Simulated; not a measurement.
**ZnSe (F-43m): Zn_i (4-fold void), q = +2**

How does the lattice of ZnSe (F-43m) respond to Zn_i (4-fold void) at charge +2, and which states lie at the filling edge? The model is a cell of 54 host atoms with 1 Zn put in.

Program: an electronic-structure code. Level of theory: plane-wave PAW DFT, r2SCAN; relaxation and single points of a defect supercell at fixed charge in a uniform background. Results are calculated unless marked as measured.

## (1) Starting point

The cell holds 55 atoms: 28 Zn and 27 Se. Cell: a = 12.017 Å, b = 12.017 Å, c = 12.017 Å, α = 60.0°, β = 60.0°, γ = 60.0°. It derives from ZnSe (space group F-43m). Nearest the centre at fractional (0.167, 0.833, 0.833): Zn55 at 0.00 Å, Se36 at 2.45 Å, Se18 at 2.45 Å, Se6 at 2.45 Å, Se14 at 2.45 Å, Zn35 at 2.83 Å, Zn31 at 2.83 Å, Zn23 at 2.83 Å. The cell carries charge +2.

Known beforehand: the electronic dielectric constant, 7.48, and the static one, 10.54, computed on the host (DFPT, PBEsol, on the r2SCAN cell), and a cell off the functional's own equilibrium shifts the ionic part.

The cell's shortest repeat is 12.0 Å.

## (2) Relaxation, r2SCAN

Each atom starts 0.05 Å or so off its site in a random direction: a symmetric start keeps its symmetry, and would miss off-centre moves and Jahn–Teller distortions. Forces are taken at one point at (¼, ¼, ¼). The cell holds 2 electrons fewer than the neutral one, with a uniform background that keeps it neutral on the whole.

qp2.relax/input.yaml

```yaml
crystal:
  lattice:
    - [0.0, 8.4973275, 8.4973275]
    - [8.4973275, 0.0, 8.4973275]
    - [8.4973275, 8.4973275, 0.0]
  atoms:
    - { symbol: Zn, position: [0.0, 0.0, 0.0] }
    - { symbol: Se, position: [0.08333333, 0.08333333, 0.08333333] }
    - { symbol: Zn, position: [0.0, 0.0, 0.33333333] }
    - { symbol: Se, position: [0.08333333, 0.08333333, 0.41666667] }
    - { symbol: Zn, position: [0.0, 0.0, 0.66666667] }
    - { symbol: Se, position: [0.08333333, 0.08333333, 0.75] }
    - { symbol: Zn, position: [0.0, 0.33333333, 0.0] }
    - { symbol: Se, position: [0.08333333, 0.41666667, 0.08333333] }
    - { symbol: Zn, position: [0.0, 0.33333333, 0.33333333] }
    - { symbol: Se, position: [0.08333333, 0.41666667, 0.41666667] }
    - { symbol: Zn, position: [0.0, 0.33333333, 0.66666667] }
    - { symbol: Se, position: [0.08333333, 0.41666667, 0.75] }
    - { symbol: Zn, position: [0.0, 0.66666667, 0.0] }
    - { symbol: Se, position: [0.08333333, 0.75, 0.08333333] }
    - { symbol: Zn, position: [0.0, 0.66666667, 0.33333333] }
    - { symbol: Se, position: [0.08333333, 0.75, 0.41666667] }
    - { symbol: Zn, position: [0.0, 0.66666667, 0.66666667] }
    - { symbol: Se, position: [0.08333333, 0.75, 0.75] }
    - { symbol: Zn, position: [0.33333333, 0.0, 0.0] }
    - { symbol: Se, position: [0.41666667, 0.08333333, 0.08333333] }
    - { symbol: Zn, position: [0.33333333, 0.0, 0.33333333] }
    - { symbol: Se, position: [0.41666667, 0.08333333, 0.41666667] }
    - { symbol: Zn, position: [0.33333333, 0.0, 0.66666667] }
    - { symbol: Se, position: [0.41666667, 0.08333333, 0.75] }
    - { symbol: Zn, position: [0.33333333, 0.33333333, 0.0] }
    - { symbol: Se, position: [0.41666667, 0.41666667, 0.08333333] }
    - { symbol: Zn, position: [0.33333333, 0.33333333, 0.33333333] }
    - { symbol: Se, position: [0.41666667, 0.41666667, 0.41666667] }
    - { symbol: Zn, position: [0.33333333, 0.33333333, 0.66666667] }
    - { symbol: Se, position: [0.41666667, 0.41666667, 0.75] }
    - { symbol: Zn, position: [0.33333333, 0.66666667, 0.0] }
    - { symbol: Se, position: [0.41666667, 0.75, 0.08333333] }
    - { symbol: Zn, position: [0.33333333, 0.66666667, 0.33333333] }
    - { symbol: Se, position: [0.41666667, 0.75, 0.41666667] }
    - { symbol: Zn, position: [0.33333333, 0.66666667, 0.66666667] }
    - { symbol: Se, position: [0.41666667, 0.75, 0.75] }
    - { symbol: Zn, position: [0.66666667, 0.0, 0.0] }
    - { symbol: Se, position: [0.75, 0.08333333, 0.08333333] }
    - { symbol: Zn, position: [0.66666667, 0.0, 0.33333333] }
    - { symbol: Se, position: [0.75, 0.08333333, 0.41666667] }
    - { symbol: Zn, position: [0.66666667, 0.0, 0.66666667] }
    - { symbol: Se, position: [0.75, 0.08333333, 0.75] }
    - { symbol: Zn, position: [0.66666667, 0.33333333, 0.0] }
    - { symbol: Se, position: [0.75, 0.41666667, 0.08333333] }
    - { symbol: Zn, position: [0.66666667, 0.33333333, 0.33333333] }
    - { symbol: Se, position: [0.75, 0.41666667, 0.41666667] }
    - { symbol: Zn, position: [0.66666667, 0.33333333, 0.66666667] }
    - { symbol: Se, position: [0.75, 0.41666667, 0.75] }
    - { symbol: Zn, position: [0.66666667, 0.66666667, 0.0] }
    - { symbol: Se, position: [0.75, 0.75, 0.08333333] }
    - { symbol: Zn, position: [0.66666667, 0.66666667, 0.33333333] }
    - { symbol: Se, position: [0.75, 0.75, 0.41666667] }
    - { symbol: Zn, position: [0.66666667, 0.66666667, 0.66666667] }
    - { symbol: Se, position: [0.75, 0.75, 0.75] }
    - { symbol: Zn, position: [0.166667, 0.833333, 0.833333] }
  host:
    repeats: [3, 3, 3]
    atoms:
      - { symbol: Zn, position: [0.0, 0.0, 0.0] }
      - { symbol: Se, position: [0.25, 0.25, 0.25] }
total_charge: 2
basis:
  ecutwfc: 500
  xc_grid: 2
hamiltonian:
  xc: r2scan
  pseudopotentials: { kind: paw, paw: { folder: soft_1 } }
kpoints:
  mp_grid: { grid: [1, 1, 1], shift: [0.25, 0.25, 0.25] }
scf:
  occupations: { method: fixed }
  max_iter: 60
output:
  forces: true
  charged_corrections:
    epsilon: 7.48
    static_epsilon: 10.54
    defect_position: [0.166667, 0.833333, 0.833333]
relax:
  f_tol: 0.02
  max_steps: 80
  random_displacement: { amplitude: 0.05, seed: 2955 }
checkpoint:
  write: "../qp2.relax.run"
  compress: false
  write_wavefunctions: true
  write_every: 100000
```

Command:

```bash
> dft run input.yaml --threads 5 --pin off --max-ram 37683MiB --backend cuda --events-out ev --progress --plain --runs-dir out
```

Numbers of over 12 decimals in the logs are rounded to 6 here.

Output:

```text
[... repeated set-up lines and file paths are left out, and long positions are rounded to six places ...]
Engine: dft, x86_64-unknown-linux-gnu
Pseudopotentials: kind: paw
Pseudopotential: Zn, paw, valence charge 12, recommended cutoff 500 eV (meta_gga), soft_1/Zn.paw
Pseudopotential: Se, paw, valence charge 16, recommended cutoff 500 eV (meta_gga), soft_1/Se.paw
Functional definition: r2SCAN
  parameter k0 = 0.174
  parameter k1 = 0.065
  parameter a1 = 4.9479
  exchange = r2scan_x(k0 = k0, k1 = k1, a1 = a1)
  correlation = r2scan_c
device memory: the entry about to start is reckoned to put 6.7 GiB on a device that reports 78.6 GiB free
GPU FFT provider: cuFFT
GPU libraries: cuBLAS 13.8.2, cuFFT 12.4.0, cuSOLVER 12.3.4
Crystal: 55 atoms, lattice volume = 1227.092 Å³
Basis set: ecut = 500 eV, 30923 PW (Γ), exchange–correlation on 180×180×180 points (8 copies of the dense FFT grid, shifted against one another)
Bands: 460, of which v1, the nominal top of the filled ones, is band 383 counted from 1 (382 counted from 0)
Symmetry: 1 space group operations
k-points: 1
Non-local potential: Zn, projectors of the file, l = 0: 2, l = 1: 2, l = 2: 3, l = 3: 1
Non-local potential: Se, projectors of the file, l = 0: 2, l = 1: 2, l = 2: 3, l = 3: 1
PAW form: soft (Blöchl's): semilocal exchange-correlation on the pseudo side does not see the compensation charge
PAW frozen core: Zn, regenerated for the run's functional (the file was generated under x = pbe(κ = 0.804, μ = 0.219515), c = pbe(β = 0.066725))
PAW frozen core: Se, regenerated for the run's functional (the file was generated under x = pbe(κ = 0.804, μ = 0.219515), c = pbe(β = 0.066725))
PAW one-centre angular grid: Zn, 590 points (default); XC on 160 Gauss nodes
PAW one-centre angular grid: Se, 590 points (default); XC on 160 Gauss nodes
Initial density: superposition of atomic densities (chi_scale 0.1, normalization cell, long waves kept (reshape's long-wave potential 0.18 eV rms))
Initial wavefunctions: pseudopotential atomic-orbital guess
GPU buffer pool allocated for 729000 grid points (all kernels)
GPU transforms: local potential and band sums: pruned to the plane-wave sphere, on 90×90×90
Functional: x = r2scan, c = r2scan; τ floored in thin density (d = 2e-4 eV/Å³)
SCF iter   1: F=—  HF=-241095.152853 eV  |F-HF|=—  |Δ(HF+E_count)|=         —  Δρ=8.07e-2  dr2=4.40e1  dr2_τ=1.93e-1  ethr=3.10e-3  ⟨swp⟩=5.0  Hψ=1562  notcnv=0  defer=75
preconditioner: auto → Resta (q_TF=auto, 2.522 Å⁻¹)  ε∞=4.3  [insulator: Δε(μ)=1.385 eV  Ē_g=12.960 eV  n_scr=330 (ndim 8)  ℏωp=23.6 eV  f_vac=0.057  ε∞_Penn≈4.3]
SCF iter   2: F=—  HF=-241084.474607 eV  |F-HF|=—  |Δ(HF+E_count)|=    1.07e1  Δρ=1.83e-2  dr2=3.18e0  dr2_τ=8.36e-2  ethr=3.10e-3  ⟨swp⟩=3.0  Hψ=739  notcnv=0  defer=75
SCF iter   3: F=—  HF=-241083.586488 eV  |F-HF|=—  |Δ(HF+E_count)|=   8.88e-1  Δρ=1.40e-2  dr2=1.81e0  dr2_τ=1.16e-2  ethr=4.15e-4  ⟨swp⟩=2.0  Hψ=612  notcnv=0  defer=75
SCF iter   4: F=—  HF=-241083.647587 eV  |F-HF|=—  |Δ(HF+E_count)|=   6.11e-2  Δρ=5.44e-3  dr2=2.39e-1  dr2_τ=1.99e-3  ethr=2.36e-4  ⟨swp⟩=3.0  Hψ=735  notcnv=0  defer=75
SCF iter   5: F=—  HF=-241083.743089 eV  |F-HF|=—  |Δ(HF+E_count)|=   9.55e-2  Δρ=1.58e-3  dr2=2.38e-2  dr2_τ=3.00e-4  ethr=3.12e-5  ⟨swp⟩=3.0  Hψ=609  notcnv=0  defer=75
SCF iter   6: F=—  HF=-241083.742732 eV  |F-HF|=—  |Δ(HF+E_count)|=   3.57e-4  Δρ=8.03e-4  dr2=4.70e-3  dr2_τ=3.90e-5  ethr=3.11e-6  ⟨swp⟩=2.0  Hψ=638  notcnv=0  defer=75
SCF iter   7: F=—  HF=-241083.741625 eV  |F-HF|=—  |Δ(HF+E_count)|=   1.11e-3  Δρ=3.20e-4  dr2=8.26e-4  dr2_τ=1.11e-5  ethr=6.14e-7  ⟨swp⟩=2.0  Hψ=845  notcnv=0  defer=75
SCF iter   8: F=—  HF=-241083.741631 eV  |F-HF|=—  |Δ(HF+E_count)|=   5.59e-6  Δρ=1.15e-4  dr2=7.97e-5  dr2_τ=8.31e-7  ethr=1.08e-7  ⟨swp⟩=2.0  Hψ=610  notcnv=0  defer=75
SCF iter   9: F=-241083.741647 eV  HF=-241083.741646 eV  |F-HF|=9.77e-7  |Δ(HF+E_count)|=   1.51e-5  Δρ=4.05e-5  dr2=9.73e-6  dr2_τ=1.36e-7  ethr=1.31e-9  ⟨swp⟩=3.0  Hψ=1700  notcnv=0
SCF 1 converged in 9 iterations: F = -241083.741647 eV  dr2 = 9.73e-6
  greatest PAW one-centre occupation: 1.000 electrons in one spin orbital (limit 2), on the Se atom at site 17 (counted from 0), in its partial waves of l = 2
relax step   1: F+E_penalty+E_count = -241083.74164716 eV  Δ(F+E_penalty+E_count) = +0.000e0 eV  max|allowed force component| = 1.647e0 eV/Å  Δτ_max = 0.0000 Å  (9 SCF iters, dr2 threshold 1.00e-5 eV, accepted)
[... the SCF cycles and remarks between the steps are left out from here to the last step ...]
relax step   2: F+E_penalty+E_count = -241084.75326276 eV  Δ(F+E_penalty+E_count) = -1.012e0 eV  max|allowed force component| = 4.807e-1 eV/Å  Δτ_max = 0.1253 Å  (7 SCF iters, dr2 threshold 1.00e-4 eV, accepted)
relax step   3: F+E_penalty+E_count = -241084.88784913 eV  Δ(F+E_penalty+E_count) = -1.346e-1 eV  max|allowed force component| = 5.219e-2 eV/Å  Δτ_max = 0.1065 Å  (7 SCF iters, dr2 threshold 1.44e-5 eV, accepted)
relax step   4: F+E_penalty+E_count = -241084.88973236 eV  Δ(F+E_penalty+E_count) = -1.883e-3 eV  max|allowed force component| = 5.011e-2 eV/Å  Δτ_max = 0.0350 Å  (8 SCF iters, accepted)
relax step   5: F+E_penalty+E_count = -241084.88803619 eV  Δ(F+E_penalty+E_count) = +1.696e-3 eV  max|allowed force component| = 6.581e-2 eV/Å  Δτ_max = 0.0274 Å  (8 SCF iters, rejected (line search))
SCF iter   1: F=—  HF=-241084.872290 eV  |F-HF|=—  |Δ(HF+E_count)|=         —  Δρ=1.18e-3  dr2=8.61e-3  dr2_τ=1.96e-2  ethr=1.39e-5  ⟨swp⟩=7.0  Hψ=1060  notcnv=0  defer=75
SCF iter   2: F=—  HF=-241084.889601 eV  |F-HF|=—  |Δ(HF+E_count)|=   1.73e-2  Δρ=6.18e-4  dr2=1.73e-3  dr2_τ=3.60e-5  ethr=1.12e-6  ⟨swp⟩=3.0  Hψ=763  notcnv=0  defer=75
SCF iter   3: F=—  HF=-241084.891320 eV  |F-HF|=—  |Δ(HF+E_count)|=   1.72e-3  Δρ=1.65e-4  dr2=1.44e-4  dr2_τ=5.75e-6  ethr=2.26e-7  ⟨swp⟩=2.0  Hψ=771  notcnv=0  defer=75
SCF iter   4: F=—  HF=-241084.889971 eV  |F-HF|=—  |Δ(HF+E_count)|=   1.35e-3  Δρ=6.75e-5  dr2=3.43e-5  dr2_τ=4.71e-7  ethr=1.88e-8  ⟨swp⟩=2.0  Hψ=770  notcnv=0  defer=73
SCF iter   5: F=—  HF=-241084.891863 eV  |F-HF|=—  |Δ(HF+E_count)|=   1.89e-3  Δρ=2.45e-5  dr2=6.34e-6  dr2_τ=1.01e-7  ethr=4.48e-9  ⟨swp⟩=2.0  Hψ=770  notcnv=0  defer=73
SCF iter   6: F=—  HF=-241084.891864 eV  |F-HF|=—  |Δ(HF+E_count)|=   1.01e-6  Δρ=6.76e-6  dr2=7.55e-7  dr2_τ=8.60e-9  ethr=8.28e-10  ⟨swp⟩=2.0  Hψ=770  notcnv=0  defer=73
SCF iter   7: F=—  HF=-241084.891865 eV  |F-HF|=—  |Δ(HF+E_count)|=   2.14e-7  Δρ=3.58e-6  dr2=1.72e-7  dr2_τ=1.47e-9  ethr=9.85e-11  ⟨swp⟩=2.0  Hψ=770  notcnv=0  defer=73
SCF iter   8: F=-241084.891865 eV  HF=-241084.891865 eV  |F-HF|=7.42e-9  |Δ(HF+E_count)|=   6.18e-8  Δρ=9.94e-7  dr2=8.14e-9  dr2_τ=1.12e-10  ethr=1.31e-11  ⟨swp⟩=4.0  Hψ=1438  notcnv=0
SCF 6 converged in 8 iterations: F = -241084.891865 eV  dr2 = 8.14e-9
relax step   6: F+E_penalty+E_count = -241084.89186471 eV  Δ(F+E_penalty+E_count) = -2.132e-3 eV  max|allowed force component| = 1.060e-2 eV/Å  Δτ_max = 0.0135 Å  (8 SCF iters, accepted)
NSCF: frozen V_eff on 1 k-points
the band table was solved once a step of the walk had ended and its energy, with any forces and stress, was formed, with the checks that follow a solve (2042 applications of the Hamiltonian). They found nothing against the state; [...]
iter 1 solved again at ethr=1.27e-12 eV; its pass at ethr=3.10e-3 eV (dr2=9.74e-9 eV) is discarded
SCF iter   1: F=—  HF=-241084.891865 eV  |F-HF|=—  |Δ(HF+E_count)|=         —  Δρ=9.95e-7  dr2=8.16e-9  dr2_τ=1.12e-10  ethr=1.27e-12  ⟨swp⟩=2.0  Hψ=1623  notcnv=0
SCF iter   2: F=-241084.891865 eV  HF=-241084.891865 eV  |F-HF|=1.75e-10  |Δ(HF+E_count)|=  4.37e-10  Δρ=4.52e-7  dr2=2.27e-9  dr2_τ=4.17e-11  ethr=1.07e-12  ⟨swp⟩=3.0  Hψ=1230  notcnv=0
SCF 7 converged in 2 iterations: F = -241084.891865 eV  dr2 = 2.27e-9
NSCF: frozen V_eff on 1 k-points
the band table was solved once a step of the walk had ended and its energy, with any forces and stress, was formed, with the checks that follow a solve (1592 applications of the Hamiltonian). They found nothing against the state; [...]
SCF converged after 2 iterations
Free energy (F): -241084.891865 eV
Harris-Foulkes:  -241084.891865 eV  (|F-HF|=1.75e-10)
Internal energy: -241084.891865 eV  (E = F + TS)
E sigma→0 (E₀):  -241084.891865 eV
Fermi energy:    6.388442 eV
--- Per-component energies (eV) ---
  E_band       = -10829.488793
  E_kinetic    = 7081.020683
  E_local      = -132619.205807  (includes V_loc(G=0)·N_el)
  E_nonlocal   = 13584.001491
  E_hartree    = 61292.851733
  E_xc         = -4121.991130
  E_vxc        = -4034.222705  (∫ρ·V_xc dr)
  E_paw        = -111488.778774  (= ΣΔE_a)
  E_vpaw       = -17627.184567  (= ΣTr[D̂ρ^β])
  E_aug_tail   = 0.001992  (compensation charges beyond the density's cutoff)
  E_vtau       = 200.392862  (kinetic-family band-sum trace: ∫τ·v_τ [+ j·A + Jᵃ·Aᵃ] dr)
  E_ewald      = -74760.030260
  E_core_change = -52.761792  (= ΣΔE_core)
  E_smearing   = -0.000000  (= −TS)
  E_closure    = 0.000000  (closes the sum)
  E_deformation_potential = 24.891929  (in the stress; not in F)
  Σ components = -241084.891865   (vs F -241084.891865, Δ=0.00e0)
--- Forces (eV/Å), atoms counted from 1 ---
  atom   1  Zn    -0.00014095    -0.00641911     0.00290831
  atom   2  Se     0.00246795     0.00215541    -0.00010318
  [... 2 atoms left out ...]
  atom   5  Zn    -0.00153652     0.00260909    -0.00112734
  atom   6  Se    -0.00267242     0.00295140    -0.00727739
  [... 6 atoms left out ...]
  atom  13  Zn     0.00204760     0.00551576     0.00372377
  atom  14  Se    -0.00974779    -0.00832750     0.00351386
  [... 3 atoms left out ...]
  atom  18  Se     0.00266812     0.00572551    -0.00140089
  [... 4 atoms left out ...]
  atom  23  Zn     0.00438844    -0.00642390     0.00246979
  [... 7 atoms left out ...]
  atom  31  Zn    -0.00187203    -0.00289342    -0.00339841
  [... 3 atoms left out ...]
  atom  35  Zn     0.00404390     0.00864542     0.00457374
  atom  36  Se     0.00189911    -0.00384433    -0.01058375
  [... 18 atoms left out ...]
  atom  55  Zn     0.00191797     0.00134437     0.00241955
  max |Σ_I F_I| component: 3.03e-4 eV/Å
--- Charged-cell corrections in eV (Makov–Payne, q = +2.000 e, ε = 10.540) ---
  F (periodic)     = -241084.891865  (uncorrected; the corrections below are reported, never added to it)
  E_corr1          = +0.737149  (monopole, q²α_M/2εL)
  F Makov-Payne    = -241084.154716  (F + E_corr1; no measured alignment; for a localised charge, not one spread in a band: unchecked)
  no potential alignment in this run, which stands beside a crystal: run the host's input off dft write-host-input, and read the two finished runs by dft place-levels (neither reads a slab, a wire or a sheet, whose cell leaves a vacuum)
--- Band table (eV) ---
  k-point 0: bands = ["-41.5095", "-41.4820", "-41.4816", "-41.4762", [... 452 left out ...] "14.4991", "14.5316", "14.6458", "14.6612"]
--- Relaxed structure (6 steps of the walk, 5 accepted, 0 SCFs on fresh bases) ---
  F+E_penalty+E_count = -241084.89186471 eV   max|allowed force component| = 1.060e-2 eV/Å
  atoms:
    - { symbol: Zn, position: [-0.008214, 0.008794, 0.009843] }
    - { symbol: Se, position: [0.084988, 0.084412, 0.084654] }
    [... 2 atoms left out ...]
    - { symbol: Zn, position: [-0.008729, 0.010228, 0.658327] }
    - { symbol: Se, position: [0.083646, 0.082851, 0.750547] }
    [... 6 atoms left out ...]
    - { symbol: Zn, position: [-0.008723, 0.658151, 0.009992] }
    - { symbol: Se, position: [0.083526, 0.749920, 0.083586] }
    [... 3 atoms left out ...]
    - { symbol: Se, position: [0.082674, 0.749913, 0.749750] }
    [... 4 atoms left out ...]
    - { symbol: Zn, position: [0.342842, 0.008700, 0.658571] }
    [... 7 atoms left out ...]
    - { symbol: Zn, position: [0.342718, 0.658343, 0.009426] }
    [... 3 atoms left out ...]
    - { symbol: Zn, position: [0.342669, 0.658207, 0.658132] }
    - { symbol: Se, position: [0.416422, 0.749974, 0.750283] }
    [... 18 atoms left out ...]
    - { symbol: Zn, position: [0.166486, 0.832878, 0.833709] }
```

The job ended after 10 s (1 × NVIDIA H100 80GB HBM3 with 5 threads of AMD EPYC 7R13 (Zen 3), shared host; peak memory 2.3 GiB; 16 s of CPU time).

Relaxation path:

```tsv
step	energy less that of the first step (eV)	largest force component (eV/Å)
1	0.0000	1.6471
2	-1.0116	0.4807
3	-1.1462	0.0522
4	-1.1481	0.0501
5	-1.1464	0.0658
6	-1.1502	0.0106
```

Relaxation step 5 was tried and not accepted.

The atoms that moved most (Å, from the sites as typed, ahead of the random displacement, the mean shift of all atoms taken out):

```tsv
atom	dx	dy	dz	length
Zn15	0.103	0.105	-0.102	0.179
Zn53	-0.101	0.103	0.102	0.176
Zn11	0.101	-0.097	0.100	0.172
Zn31	0.004	0.154	0.006	0.154
Zn1	0.153	0.008	0.002	0.153
Zn23	-0.001	0.006	0.151	0.152
Zn5	0.010	-0.151	0.009	0.151
Zn35	-0.150	0.001	0.004	0.150
```

The largest force component ends at 0.0106 eV/Å, within the tolerance of 0.02 eV/Å. The energy fell by 1.15 eV, counted from the randomly displaced start.

Neighbours of Zn55 at the end:

```tsv
atom	distance (Å)
Se14	2.452
Se36	2.452
Se6	2.453
Se18	2.460
Zn13	2.974
Zn35	2.976
Zn5	2.979
Zn31	2.991
Zn1	2.992
Zn23	2.993
```

(Part 1 of 2 ends here.)

[Logs are printed without paths, hosts, clocks, repeated set-up lines and the standing remarks that a program may print on its own settings, such as how far it seeks lower states.]

[Hosts, paths, dates, database ids (printed as entryN), source tags and the programs' standing remarks are cut or masked in the printed files.]

[A defect's name tells the site on which it was built; relaxed atoms can leave that site.]

[For some hosts the program warned that the k-mesh of the response run may be too coarse for force constants and the static dielectric constant; such warnings are not shown here.]
